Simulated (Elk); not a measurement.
**BaS (Fm-3m): optical spectra by all-electron TDDFT kernels and BSE**

Wanted: ε₂ and ε(0) of BaS (Fm-3m) at five levels, with cost.

Method: PBE with a scissors shift, linear response and BSE, all-electron APW+lo, in Elk 11.2.3 (patched build).

**1. Starting point**

The structure is cubic, space group Fm-3m (No. 225). The conventional cell has a = 6.388 Å, b = 6.388 Å, c = 6.388 Å, α = 90.00°, β = 90.00°, γ = 90.00°. Nearest to Ba lie 6 S at 3.19 Å. S has 6 Ba at 3.19 Å nearest. Farther neighbours and most contacts between anions are not listed.

Coordinates:

```cif
data_structure
_symmetry_space_group_name_H-M 'P 1'
_symmetry_Int_Tables_number 1
_cell_length_a 4.5166
_cell_length_b 4.5166
_cell_length_c 4.5166
_cell_angle_alpha 60.000
_cell_angle_beta 60.000
_cell_angle_gamma 60.000
_cell_volume 65.15
loop_
_atom_site_label
_atom_site_type_symbol
_atom_site_fract_x
_atom_site_fract_y
_atom_site_fract_z
_atom_site_occupancy
Ba1 Ba 0.00000 0.00000 0.00000 1
S2 S 0.50000 0.50000 0.50000 1
```

The cell and positions come from the Crystallography Open Database and are kept as given unless a step says otherwise. Spin-orbit coupling is left out unless a step names it.

**2. Ground state**

elk.in reads:

```
tasks
  0

xctype
  20

rgkmax
  8.5

gmaxvr
  18.0

lmaxapw
  10

lmaxo
  8

nxlo
  2

lorbcnd
  .true.

autolinengy
  .true.

tshift
  .false.

ngridk
  6 6 6

swidth
  0.0005

maxscl
  80

sppath
  './'

avec
  0.0000000000 6.0353128105 6.0353128105
  6.0353128105 0.0000000000 6.0353128105
  6.0353128105 6.0353128105 0.0000000000

atoms
  2
  'Ba.in'
  1
  0.0000000000 0.0000000000 0.0000000000
  'S.in'
  1
  0.5000000000 0.5000000000 0.5000000000
```

Command:

```sh
$ OMP_NUM_THREADS=4 elk > log
```

Numbers of over 12 decimals in the logs are rounded to 6 here.

Output:

```text
┌─────────────────────────┐
│ Elk code version 11.2.3 │
└─────────────────────────┘

All units are atomic (Hartree, Bohr, etc.)

┌─────────────────────────────────────────────────┐
│ Ground-state run starting from atomic densities │
└─────────────────────────────────────────────────┘

Lattice vectors :
   0.000000000       6.035312810       6.035312810
   6.035312810       0.000000000       6.035312810
   6.035312810       6.035312810       0.000000000

Reciprocal lattice vectors :
 -0.5205351822      0.5205351822      0.5205351822
  0.5205351822     -0.5205351822      0.5205351822
  0.5205351822      0.5205351822     -0.5205351822

Unit cell volume      :    439.6725469
Brillouin zone volume :   0.5641703472

Muffin-tin inner radius fraction :   0.1000000000E-01

Nuclei treated as point charges

Species : 1 (Ba)
 parameters loaded from : Ba.in
 name : barium
 nuclear charge    :   -56.00000000
 electronic charge :    56.00000000
 atomic mass :    250331.8071
 muffin-tin radius :    2.800000000
 number of radial points in muffin-tin :   1393
 inner part over the whole radius :   0.9950032293E-02
 number on inner part of muffin-tin    :    996
 approximate nuclear radius :   0.9171481901E-04
 number of mesh points to nuclear radius :    504
 atomic positions (lattice), magnetic fields (Cartesian) :
  1 :   0.00000000  0.00000000  0.00000000    0.00000000  0.00000000  0.00000000

Species : 2 (S)
 parameters loaded from : S.in
 name : sulphur
 nuclear charge    :   -16.00000000
 electronic charge :    16.00000000
 atomic mass :    58450.91931
 muffin-tin radius :    2.200000000
 number of radial points in muffin-tin :    793
 inner part over the whole radius :   0.9890556315E-02
 number on inner part of muffin-tin    :    554
 approximate nuclear radius :   0.6195814986E-04
 number of mesh points to nuclear radius :    251
 atomic positions (lattice), magnetic fields (Cartesian) :
  1 :   0.50000000  0.50000000  0.50000000    0.00000000  0.00000000  0.00000000

Total number of atoms per unit cell :    2
Total muffin-tin volume :    136.5545607
 ratio of muffin-tin to unit cell volume :   0.3105824133

Spin treatment :
 spin-unpolarised

Number of Bravais lattice symmetries :   48
Number of crystal symmetries         :   48
Crystal has inversion symmetry
Real symmetric eigensolver will be used

k-point grid :      6     6     6
k-point offset :    0.000000000       0.000000000       0.000000000
k-point set is reduced with full crystal symmetry group
Total number of k-points :       16

Muffin-tin radius times maximum |G+k| :    8.500000000
 using average radius
Maximum |G+k| for APW functions       :    3.400000000
Maximum (1/2)|G+k|²                   :    5.780000000
Maximum |G| for potential and density :    18.00000000
Constant for pseudocharge density :   13
 order of it for each species :   20  20
[...]
│ Loop number : 1 │
└─────────────────┘

Energies :
 Fermi                       :    -0.91382054290797E-03
 sum of occupied eigenvalues :     -5242.3045820119
 electron kinetic            :      9089.4785320379
 core electron kinetic       :      8811.5186352474
 Coulomb                     :     -17404.667521332
 Coulomb potential           :     -14031.512051476
 nuclear-nuclear             :     -725.09304963374
 electron-nuclear            :     -19337.230260266
 Hartree                     :      2657.6557885678
 Madelung                    :     -10388.911495594
 xc potential                :     -300.27106257397
 exchange                    :     -220.49228904880
 correlation                 :     -3.674295
 electron entropic           :    -0.10565601448627E-11
 total energy                :     -8539.3555731725

Difference between fixed linearisation and Fermi energies (dlefe) :  -0.2142953416

Density of states at Fermi energy :   0.1998979494E-06
 (states/Hartree/unit cell)

Estimated indirect band gap :   0.1155998227
 from k-point 1 to k-point 13
Estimated direct band gap   :   0.1169585708
 at k-point 13

Charges :
 core                        :    46.00000000
 valence                     :    26.00000000
 interstitial                :    3.632094707
 muffin-tins (core leakage)
  species : 1 (Ba)
   atom 1                    :    53.55936976     (  0.5099484028E-05)
  species : 2 (S)
   atom 1                    :    14.80853554     (  0.6894895243E-04)
 total in muffin-tins        :    68.36790529
 total calculated charge     :    71.99988573
 total charge                :    72.00000000
 error                       :   0.1142675022E-03

[... loops left out ...]

┌──────────────────┐
│ Loop number : 16 │
└──────────────────┘

Energies :
 Fermi                       :     0.168365
 sum of occupied eigenvalues :     -5232.8359046019
 electron kinetic            :      9089.2427993764
 core electron kinetic       :      8811.0148036269
 Coulomb                     :     -17403.889081741
 Coulomb potential           :     -14029.809032359
 nuclear-nuclear             :     -725.09304963374
 electron-nuclear            :     -19337.070869120
 Hartree                     :      2658.2748370133
 Madelung                    :     -10388.984565561
 xc potential                :     -292.26967161980
 exchange                    :     -220.40090238065
 correlation                 :     -3.677058
 electron entropic           :    -0.10231695849334E-11
 total energy                :     -8538.7242422677

Difference between fixed linearisation and Fermi energies (dlefe) :  -0.1974130175

Density of states at Fermi energy :   0.1998886853E-06
 (states/Hartree/unit cell)

Estimated indirect band gap :   0.8117503853E-01
 from k-point 1 to k-point 13
Estimated direct band gap   :   0.8503297934E-01
 at k-point 13

Charges :
 core                        :    46.00000000
 valence                     :    26.00000000
 interstitial                :    3.780122050
 muffin-tins (core leakage)
  species : 1 (Ba)
   atom 1                    :    53.68431191     (  0.5057002816E-05)
  species : 2 (S)
   atom 1                    :    14.53556604     (  0.7019514751E-04)
 total in muffin-tins        :    68.21987795
 total calculated charge     :    71.99988933
 total charge                :    72.00000000
 error                       :   0.1106719552E-03

┌──────────────────────────────┐
│ Self-consistent loop stopped │
└──────────────────────────────┘

Wrote STATE.OUT
```

Elapsed: 14 s, on 4 threads of Arm Neoverse V1, shared host; peak memory 0.21 GiB; 35 s of CPU time.

Gap 2.21 eV, least direct gap 2.31 eV on this mesh.

**3. TB09 potential**

The TB09 potential is fitted to give wider gaps than a GGA at the cost of a density functional; the difference of the two least direct gaps sets the scissors shift.

Edit elk.in of step 2 so:

```diff
@@ -4,3 +4,3 @@
 xctype
-  20
+  100 208 12
 
@@ -18,9 +18,3 @@
 
-nxlo
-  2
-
 lorbcnd
-  .true.
-
-autolinengy
   .true.
@@ -37,3 +31,12 @@
 maxscl
-  80
+  35
+
+mixtype
+  3
+
+epspot
+  1.e-5
+
+epsengy
+  1.0
```

Command:

```sh
$ OMP_NUM_THREADS=4 elk > log
```

Output:

```text
┌─────────────────────────┐
│ Elk code version 11.2.3 │
└─────────────────────────┘

All units are atomic (Hartree, Bohr, etc.)

┌─────────────────────────────────────────────────┐
│ Ground-state run starting from atomic densities │
└─────────────────────────────────────────────────┘

Lattice vectors :
   0.000000000       6.035312810       6.035312810
   6.035312810       0.000000000       6.035312810
   6.035312810       6.035312810       0.000000000

Reciprocal lattice vectors :
 -0.5205351822      0.5205351822      0.5205351822
[...]
valence                     :    26.00000000
 interstitial                :    3.665684097
 muffin-tins (core leakage)
  species : 1 (Ba)
   atom 1                    :    53.70177254     (  0.4660970326E-05)
  species : 2 (S)
   atom 1                    :    14.63254337     (  0.6447612199E-04)
 total in muffin-tins        :    68.33431590
 total calculated charge     :    71.99988628
 total charge                :    72.00000000
 error                       :   0.1137169848E-03

Tran-Blaha '09 constant c :    1.261101229

┌──────────────────────────────┐
│ Self-consistent loop stopped │
└──────────────────────────────┘

Wrote STATE.OUT
[key lines of the parts left out:]
total energy                :     -8314.3948639221
```

Wall time 56 s (4 threads); peak memory 0.24 GiB.

Gap 3.24 eV, least direct gap 3.31 eV on this mesh. The potential's own target was not met, but the gap had settled. The shift taken is 1.000 eV.

**4. Shifted mesh for spectra**

Spectra converge faster on a mesh shifted off the symmetry points, so the states are solved again there.

Edit elk.in of step 3 so:

```diff
@@ -4,3 +4,3 @@
 xctype
-  100 208 12
+  20
 
@@ -18,3 +18,9 @@
 
+nxlo
+  2
+
 lorbcnd
+  .true.
+
+autolinengy
   .true.
@@ -25,3 +31,3 @@
 ngridk
-  6 6 6
+  4 4 4
 
@@ -31,12 +37,9 @@
 maxscl
-  35
+  80
 
-mixtype
-  3
+vkloff
+  0.05 0.15 0.25
 
-epspot
-  1.e-5
-
-epsengy
-  1.0
+nempty
+  10
```

Command:

```sh
$ OMP_NUM_THREADS=4 elk > log
```

Output:

```text
┌─────────────────────────┐
│ Elk code version 11.2.3 │
└─────────────────────────┘

All units are atomic (Hartree, Bohr, etc.)

┌─────────────────────────────────────────────────┐
│ Ground-state run starting from atomic densities │
└─────────────────────────────────────────────────┘

Lattice vectors :
   0.000000000       6.035312810       6.035312810
   6.035312810       0.000000000       6.035312810
   6.035312810       6.035312810       0.000000000

Reciprocal lattice vectors :
 -0.5205351822      0.5205351822      0.5205351822
[...]
Charges :
 core                        :    46.00000000
 valence                     :    26.00000000
 interstitial                :    3.779700169
 muffin-tins (core leakage)
  species : 1 (Ba)
   atom 1                    :    53.68423506     (  0.5057063021E-05)
  species : 2 (S)
   atom 1                    :    14.53606477     (  0.7019988983E-04)
 total in muffin-tins        :    68.22029983
 total calculated charge     :    71.99989978
 total charge                :    72.00000000
 error                       :   0.1002174756E-03

┌──────────────────────────────┐
│ Self-consistent loop stopped │
└──────────────────────────────┘

Wrote STATE.OUT
[key lines of the parts left out:]
total energy                :     -8538.7241750789
```

It took 32 s on 4 threads; peak memory 0.23 GiB.

Gap 2.26 eV, least direct gap 2.36 eV on this mesh.

**5. Independent particles**

The simplest spectrum: a sum over transitions, no local fields.

Edit elk.in of step 4 so:

```diff
@@ -1,3 +1,4 @@
 tasks
-  0
+  120
+  121
 
@@ -33,8 +34,2 @@
 
-swidth
-  0.0005
-
-maxscl
-  80
-
 vkloff
@@ -44,2 +39,20 @@
   10
+
+swidth
+  0.00551
+
+scissor
+  0.03673
+
+gmaxrf
+  2.5
+
+wplot
+  246 100 0
+  0.0 0.4525
+
+optcomp
+  1 1
+  2 2
+  3 3
```

Command:

```sh
$ OMP_NUM_THREADS=4 elk > log
```

Output:

```text
┌─────────────────────────────────┐
│ Elk code version 11.2.3 started │
└─────────────────────────────────┘

Info(readinput): the functional depends on the density's gradient
 muffin-tin radial points multiplied by    2.00000
 (not where nrmtscf is given)

┌────────────────────┐
│ Current task : 120 │
└────────────────────┘

Info(genpmat): 1 of 64 k-points
Info(genpmat): 4 of 64 k-points
[... further progress lines ...]

Info(writepmat):
 momentum matrix elements written to file PMAT.OUT

┌────────────────────┐
│ Current task : 121 │
└────────────────────┘
Info(dielectric): 1 of 64 k-points
Info(dielectric): 2 of 64 k-points
[... further progress lines ...]

Info(dielectric):
 dielectric tensor written to EPSILON_ij.OUT
 optical conductivity written to SIGMA_ij.OUT
 for components
  i = 1, j = 1
  i = 2, j = 2
  i = 3, j = 3

┌──────────────────┐
│ Elk code stopped │
└──────────────────┘
```

The job ended after 2.2 s (4 threads; peak memory 0.15 GiB; 7.1 s of CPU time).

ε(0) = 4.69, tallest peak 7.77 at 6.71 eV.

**6. RPA with local fields**

Local fields come in through the Hartree kernel.

Edit elk.in of step 5 so:

```diff
@@ -1,4 +1,3 @@
 tasks
-  120
-  121
+  320
 
@@ -47,3 +46,3 @@
 gmaxrf
-  2.5
+  1.5
 
@@ -57,2 +56,5 @@
   3 3
+
+fxctype
+  1
```

Command:

```sh
$ OMP_NUM_THREADS=4 elk > log
```

Output:

```text
┌─────────────────────────────────┐
│ Elk code version 11.2.3 started │
└─────────────────────────────────┘

Info(readinput): the functional depends on the density's gradient
 muffin-tin radial points multiplied by    2.00000
 (not where nrmtscf is given)

┌────────────────────┐
│ Current task : 320 │
└────────────────────┘
Info(tddftlr): 1 of 64 k-points
Info(tddftlr): 2 of 64 k-points
[... further progress lines ...]

Info(tddftlr):
 Dielectric tensor written to EPSILON_TDDFT_ij.OUT
 Inverse written to EPSINV_TDDFT_ij.OUT
 Macroscopic part written to EPSM_TDDFT_ij.OUT
 for components
  i = 1, j = 1
  i = 2, j = 2
  i = 3, j = 3

 Faraday angle parameters Δδ and Δβ written to FARADAY.OUT
 MOKE Kerr angle written to KERR_TDDFT.OUT
 Magnetic linear dichroism (MLD) spectrum written to MLD.OUT

 Note that the q-vector is zero and therefore the head of the
 tensor is a 3 × 3 matrix and the wings are 3 × ngrf matrices

┌──────────────────┐
│ Elk code stopped │
└──────────────────┘
```

Wall time 7.2 s (4 threads); peak memory 0.17 GiB.

ε(0) = 4.06, tallest peak 6.99 at 7.51 eV.

**7. Bootstrap kernel**

The bootstrap kernel is long-ranged and tied to the screening, and can bind an exciton.

Edit elk.in of step 6 so:

```diff
@@ -58,3 +58,3 @@
 fxctype
-  1
+  210
```

Command:

```sh
$ OMP_NUM_THREADS=4 elk > log
```

Output:

```text
┌─────────────────────────────────┐
│ Elk code version 11.2.3 started │
└─────────────────────────────────┘

Info(readinput): the functional depends on the density's gradient
 muffin-tin radial points multiplied by    2.00000
 (not where nrmtscf is given)

┌────────────────────┐
│ Current task : 320 │
└────────────────────┘
Info(tddftlr): 1 of 64 k-points
Info(tddftlr): 2 of 64 k-points
[... further progress lines ...]
Info(tddftlr): done 10 bootstrap iterations
 head of matrix v⁻¹⸍² f_xc v⁻¹⸍² :   0.1735715824
  multiplied by -4π gives α :   -2.181164833

Info(tddftlr):
 Dielectric tensor written to EPSILON_TDDFT_ij.OUT
 Inverse written to EPSINV_TDDFT_ij.OUT
 Macroscopic part written to EPSM_TDDFT_ij.OUT
 for components
  i = 1, j = 1
  i = 2, j = 2
  i = 3, j = 3

 Faraday angle parameters Δδ and Δβ written to FARADAY.OUT
 MOKE Kerr angle written to KERR_TDDFT.OUT
 Magnetic linear dichroism (MLD) spectrum written to MLD.OUT

 Note that the q-vector is zero and therefore the head of the
 tensor is a 3 × 3 matrix and the wings are 3 × ngrf matrices

┌──────────────────┐
│ Elk code stopped │
└──────────────────┘
```

Elapsed: 7.3 s, on 4 threads; peak memory 0.17 GiB.

ε(0) = 4.61, tallest peak 7.88 at 6.66 eV.

**8. Adiabatic LDA kernel**

A local kernel lacks the 1/q² term that binds excitons in a solid.

Edit elk.in of step 7 so:

```diff
@@ -58,3 +58,3 @@
 fxctype
-  210
+  3
```

Command:

```sh
$ OMP_NUM_THREADS=4 elk > log
```

Output:

```text
┌─────────────────────────────────┐
│ Elk code version 11.2.3 started │
└─────────────────────────────────┘

Info(readinput): the functional depends on the density's gradient
 muffin-tin radial points multiplied by    2.00000
 (not where nrmtscf is given)

┌────────────────────┐
│ Current task : 320 │
└────────────────────┘
Info(tddftlr): 1 of 64 k-points
Info(tddftlr): 2 of 64 k-points
[... further progress lines ...]

Info(tddftlr):
 Dielectric tensor written to EPSILON_TDDFT_ij.OUT
 Inverse written to EPSINV_TDDFT_ij.OUT
 Macroscopic part written to EPSM_TDDFT_ij.OUT
 for components
  i = 1, j = 1
  i = 2, j = 2
  i = 3, j = 3

 Faraday angle parameters Δδ and Δβ written to FARADAY.OUT
 MOKE Kerr angle written to KERR_TDDFT.OUT
 Magnetic linear dichroism (MLD) spectrum written to MLD.OUT

 Note that the q-vector is zero and therefore the head of the
 tensor is a 3 × 3 matrix and the wings are 3 × ngrf matrices

┌──────────────────┐
│ Elk code stopped │
└──────────────────┘
```

Run time: 10 s. Hardware: 4 threads; peak memory 0.17 GiB.

ε(0) = 4.20, tallest peak 6.90 at 7.51 eV.

**9. Inverse dielectric matrix**

The static inverse dielectric matrix screens the electron-hole attraction in the next steps.

Edit elk.in of step 8 so:

```diff
@@ -1,3 +1,3 @@
 tasks
-  320
+  180
 
@@ -46,3 +46,3 @@
 gmaxrf
-  1.5
+  2.5
 
@@ -56,5 +56,2 @@
   3 3
-
-fxctype
-  3
```

Command:

```sh
$ OMP_NUM_THREADS=4 elk > log
```

Output:

```text
┌─────────────────────────────────┐
│ Elk code version 11.2.3 started │
└─────────────────────────────────┘

Info(readinput): the functional depends on the density's gradient
 muffin-tin radial points multiplied by    2.00000
 (not where nrmtscf is given)

┌────────────────────┐
│ Current task : 180 │
└────────────────────┘

Info(epsinv): 1 of 8 q-points
Info(epsinv): 2 of 8 q-points
[... further progress lines ...]

Info(writeepsinv):
 inverse RPA dielectric function, ϵ⁻¹(G,G',q,w), written to EPSINV.OUT

┌──────────────────┐
│ Elk code stopped │
└──────────────────┘
```

The job ended after 1.7 min (4 threads; peak memory 0.17 GiB; 6.7 min of CPU time).

**10. BSE**

Light makes an electron and a hole together. The Bethe-Salpeter equation adds their screened attraction and their exchange, in a window of bands around the gap.

Edit elk.in of step 9 so:

```diff
@@ -1,3 +1,5 @@
 tasks
-  180
+  185
+  186
+  187
 
@@ -57,2 +59,8 @@
 
+nvbse
+  3
+
+ncbse
+  3
+
 sppath
```

Command:

```sh
$ OMP_NUM_THREADS=4 elk > log
```

Output:

```text
┌─────────────────────────────────┐
│ Elk code version 11.2.3 started │
└─────────────────────────────────┘

Info(readinput): the functional depends on the density's gradient
 muffin-tin radial points multiplied by    2.00000
 (not where nrmtscf is given)

┌────────────────────┐
│ Current task : 185 │
└────────────────────┘

Info(writehmlbse): setting up BSE Hamiltonian matrix
Info(hmlxbse): 1 of 64 k-points
Info(hmlxbse): 3 of 64 k-points
[... further progress lines ...]

Info(writehmlbse): BSE Hamiltonian matrix written to HMLBSE.OUT

┌────────────────────┐
│ Current task : 186 │
└────────────────────┘
Info(writeevbse): diagonalising the BSE Hamiltonian matrix

Info(writeevbse):
 BSE eigenvectors and eigenvalues written to EVBSE.OUT
 BSE eigenvalues written to EIGVAL_BSE.OUT

┌────────────────────┐
│ Current task : 187 │
└────────────────────┘

Info(dielectric_bse):
 dielectric tensor written to EPSILON_BSE_ij.OUT
 for components
  i = 1, j = 1
  i = 2, j = 2
  i = 3, j = 3

┌──────────────────┐
│ Elk code stopped │
└──────────────────┘
```

Elapsed: 53 s, on 4 threads; peak memory 0.18 GiB; 3.8 min of CPU time.

ε(0) = 3.58, tallest peak 7.29 at 6.11 eV; lowest state 2.785 eV.

The ε₂, BSE has structure finer than the step of the table below, so its rows give means over 0.25 eV, whole bins alone (the curve runs from 0 to 12.3 eV). Peaks (eV: height): 2.853: 3.97, 3.604: 3.64, 4.255: 4.63, 5.456: 5.12, 6.107: 7.29.

Broadening 0.15 eV; scissors 1.00 eV from TB09; shifted mesh; transition window only; mean of xx, yy and zz. Limits: finite bands, cutoff and mesh; exciton not shown settled in the k mesh. Table of ε₂, BSE by photon energy; means over each step:

```csv
photon energy (eV),"ε₂, BSE"
0.25,0.0110
0.50,0.0226
0.75,0.0357
1.00,0.0514
1.25,0.0714
1.50,0.0989
1.75,0.141
2.00,0.213
2.25,0.368
2.50,0.867
2.75,2.84
3.00,2.91
3.25,2.06
3.50,3.13
3.75,3.14
4.00,3.10
4.25,4.29
4.50,3.12
4.75,3.18
5.00,3.92
5.25,4.34
5.50,4.96
5.75,4.36
6.00,6.17
6.25,5.57
6.50,3.93
6.75,3.56
7.00,2.37
7.25,2.17
7.50,1.82
7.75,1.29
8.00,0.773
8.25,0.434
8.50,0.271
8.75,0.158
9.00,0.112
9.25,0.0870
9.50,0.0709
9.75,0.0593
10.00,0.0506
10.25,0.0437
10.50,0.0383
10.75,0.0338
11.00,0.0301
11.25,0.0269
11.50,0.0242
11.75,0.0219
12.00,0.0200
```

(Part 1 of 2 ends here.)

[Paths, hosts, dates, memory and timing lines, banners, echoed tables and standing remarks are left out of the program output.]

[Logs are printed without paths, hosts, clocks, repeated set-up lines and the standing remarks that a program may print on its own settings, such as how far it seeks lower states.]

[Runs of the session that timed out or met a known fault of the program may be left out.]

[Hosts, paths, dates, database ids (printed as entryN), source tags and the programs' standing remarks are cut or masked in the printed files.]
